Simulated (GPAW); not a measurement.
# GaN: second-harmonic generation and kin

How strongly does GaN double the frequency of light? The cell comes from an older database entry, whose edges can differ from later determinations, mostly by under a per cent.

Calculated with GPAW 26.7.0; DFT, PBE, plane-wave PAW (GPAW data sets), scalar-relativistic, independent-particle second-harmonic generation.

This is a report of a sequence of runs, with most program output left out.

The database entry behind the starting cell differs from later determinations by our own check (about 0.3 % short, ideal inner coordinate), so it need not match the best structure at ambient conditions.

**1. Starting point**

The structure is hexagonal, space group P6_3mc (No. 186). Conventional cell: a = 3.180 Å, b = 3.180 Å, c = 5.166 Å, α = 90.00°, β = 90.00°, γ = 120.00°. Ga has 4 N at 1.94 to 1.95 Å nearest. Nearest to N lie 4 Ga at 1.94 to 1.95 Å. Farther neighbours and most contacts between anions are not listed.

**2. Ground state**

First the ground state: is it a metal or has it a gap?

This step: DFT, PBE, plane-wave PAW (GPAW data sets), scalar-relativistic, ground state (GPAW 26.7.0).

Input file gs.py:

```python
from ase import Atoms
from ase.dft.bandgap import bandgap
from gpaw import GPAW, PW, FermiDirac

atoms = Atoms(['Ga', 'Ga', 'N', 'N'],
              cell=[[3.179999999980, 0.000000000000, 0.000000000000],
                    [-1.589999999990, 2.753960784017, 0.000000000000],
                    [0.000000000000, 0.000000000000, 5.166000000000]],
              scaled_positions=[[0.666666666667, 0.333333333333, 0.500000000000],
                                [0.333333333333, 0.666666666667, 0.000000000000],
                                [0.666666666667, 0.333333333333, 0.875000000000],
                                [0.333333333333, 0.666666666667, 0.375000000000]],
              pbc=[True, True, True])
atoms.calc = GPAW(mode=PW(500), xc='PBE', kpts={'size': (8, 8, 5), 'gamma': True},
                  occupations=FermiDirac(0.05), maxiter=150, txt='gs.txt')
print('energy (eV)', atoms.get_potential_energy())
print('Fermi level (eV)', atoms.calc.get_fermi_level())
print('valence electrons', atoms.calc.get_number_of_electrons())
print('gap (eV)', bandgap(atoms.calc, output=None)[0])
print('direct gap (eV)', bandgap(atoms.calc, direct=True, output=None)[0])
atoms.calc.write('gs.gpw')
```

Run with:

```console
> OMP_NUM_THREADS=1 python gs.py
```

Elapsed: 11 s, on 1 thread of Arm Neoverse V2, shared host; peak memory 0.15 GiB.

Numbers from this step:

* energy: -22.96 eV
* Fermi energy: 7.586 eV
* gap on the k-mesh: 1.943 eV
* direct gap on the mesh: 1.943 eV
* electrons: 16

There is a gap, 1.94 eV on this mesh (points off the mesh can give less).

**3. Momentum matrix elements**

Second-order sums need momentum matrix elements between all pairs of bands on a mesh that isn't folded by the point group.

This step: DFT, PBE, plane-wave PAW (GPAW data sets), scalar-relativistic, bands at fixed density, momentum matrix elements (GPAW 26.7.0).

Input file nlo.py:

```python
from ase.dft.bandgap import bandgap
from gpaw import GPAW, FermiDirac
from gpaw.nlopt.matrixel import make_nlodata

calc = GPAW('gs.gpw').fixed_density(kpts={'size': (10, 10, 6), 'gamma': False}, nbands=34, convergence={'bands': 28},
                                    occupations=FermiDirac(0.001), symmetry={'point_group': False, 'time_reversal': True}, txt='nlo.txt')
print('gap (eV)', bandgap(calc, output=None)[0])
print('direct gap (eV)', bandgap(calc, direct=True, output=None)[0])
print('top band over the Fermi level (eV)', min(calc.get_eigenvalues(kpt=k)[27] for k in range(len(calc.get_ibz_k_points()))) - calc.get_fermi_level())
calc.write('nlo.gpw', mode='all')
make_nlodata('nlo.gpw', ni=0, nf=28).write('mml.npz')
```

Run with:

```console
> OMP_NUM_THREADS=1 python nlo.py
```

The job ended after 2.6 min (1 thread; peak memory 0.46 GiB).

Numbers from this step:

* direct gap on the mesh: 2.431 eV

**4. Second-harmonic generation**

The second-order response, which needs sums over three bands.

This step: DFT, PBE, plane-wave PAW (GPAW data sets), scalar-relativistic, independent-particle second-harmonic generation (GPAW 26.7.0).

Input file shg.py:

```python
import numpy as np
from gpaw.mpi import world
from gpaw.nlopt.basic import NLOData
from gpaw.nlopt.shg import get_shg

nlodata = NLOData.load('mml.npz', comm=world)
w = np.linspace(0.05, 6, 121)
for pol in ['xxz', 'zxx', 'zzz']:
    x = get_shg(nlodata, freqs=w, eta=0.05, pol=pol, eshift=0, gauge='lg', out_name=f'shg_{pol}.npy')
    np.savetxt(f'shg_{pol}.txt', np.c_[w, x[1].real * 1e12, x[1].imag * 1e12], fmt='%.5g', header='eV, Re and Im chi(2) in pm/V')
```

Run with:

```console
> OMP_NUM_THREADS=1 python shg.py
```

Run time: 75 s. Hardware: 1 thread; peak memory 0.11 GiB.

This step gave:

```
largest chi(2) component at low energy : 15.48 pm/V
largest chi(2) at a resonance          : 286.1 pm/V
```

Sum at mesh points, not converged in k. |χ(2)(−2ω;ω,ω)| against pump photon energy:

```
pump photon energy (eV)  xxz (pm/V)  zxx (pm/V)  zzz (pm/V)
                   0.25        10.8        7.94        15.7
                   0.50        11.4        7.85        16.6
                   0.75        12.7        7.29        18.5
                   1.00        16.1        4.23        23.8
                   1.25        31.1        82.8        48.7
                   1.50        12.6        52.2        9.64
                   1.75        20.1        15.9        12.5
                   2.00        13.0        10.5        13.8
                   2.25        14.9        14.7        18.1
                   2.50        14.0        18.7        45.6
                   2.75        28.8        15.4        51.2
                   3.00        27.8        58.6        71.3
                   3.25        40.3        24.6        75.4
                   3.50        27.8        47.4        59.0
                   3.75        30.5        55.8        65.0
                   4.00        44.8        72.1        81.0
                   4.25        80.7        91.1         249
                   4.50        36.3        71.6        97.5
                   4.75        51.8        58.4        93.2
                   5.00        58.4        80.0        98.6
                   5.25        57.8        78.1         119
                   5.50        37.9        98.2         151
                   5.75       100.0         213         170
                   6.00        52.2        34.8        49.8
```

**5. Outcome**

| Item | Value |
| --- | --- |
| largest chi(2) component at low energy (second-harmonic generation, zzz) | 15.5 pm/V |

What this shows: The largest component at low energy is 15.5 pm/V; the highest resonance of the components run reaches 286 pm/V on the program's fine grid, a height that hangs on mesh and broadening. Heights and fine structure depend on the k-mesh and the broadening typed. These are independent-particle sums without local fields or excitons, and a gap that is too small makes χ(2) too large. Far below the gap xxz and zxx should agree (Kleinman symmetry); they don't here, so these values are doubtful. Second-order sums converge slowly in k, and this mesh is coarse, so single components can be off by a large factor. Besides steps told in other documents, this task had 1 run with a known fault of program or setting; those not told in a step above aren't shown.

[Machine, clock and banner lines and Python warnings are left out of the logs.]

[Logs are printed without paths, hosts, clocks, repeated set-up lines and the standing remarks that a program may print on its own settings, such as how far it seeks lower states.]

[Hosts, paths, dates, database ids (printed as entryN), source tags and the programs' standing remarks are cut or masked in the printed files.]
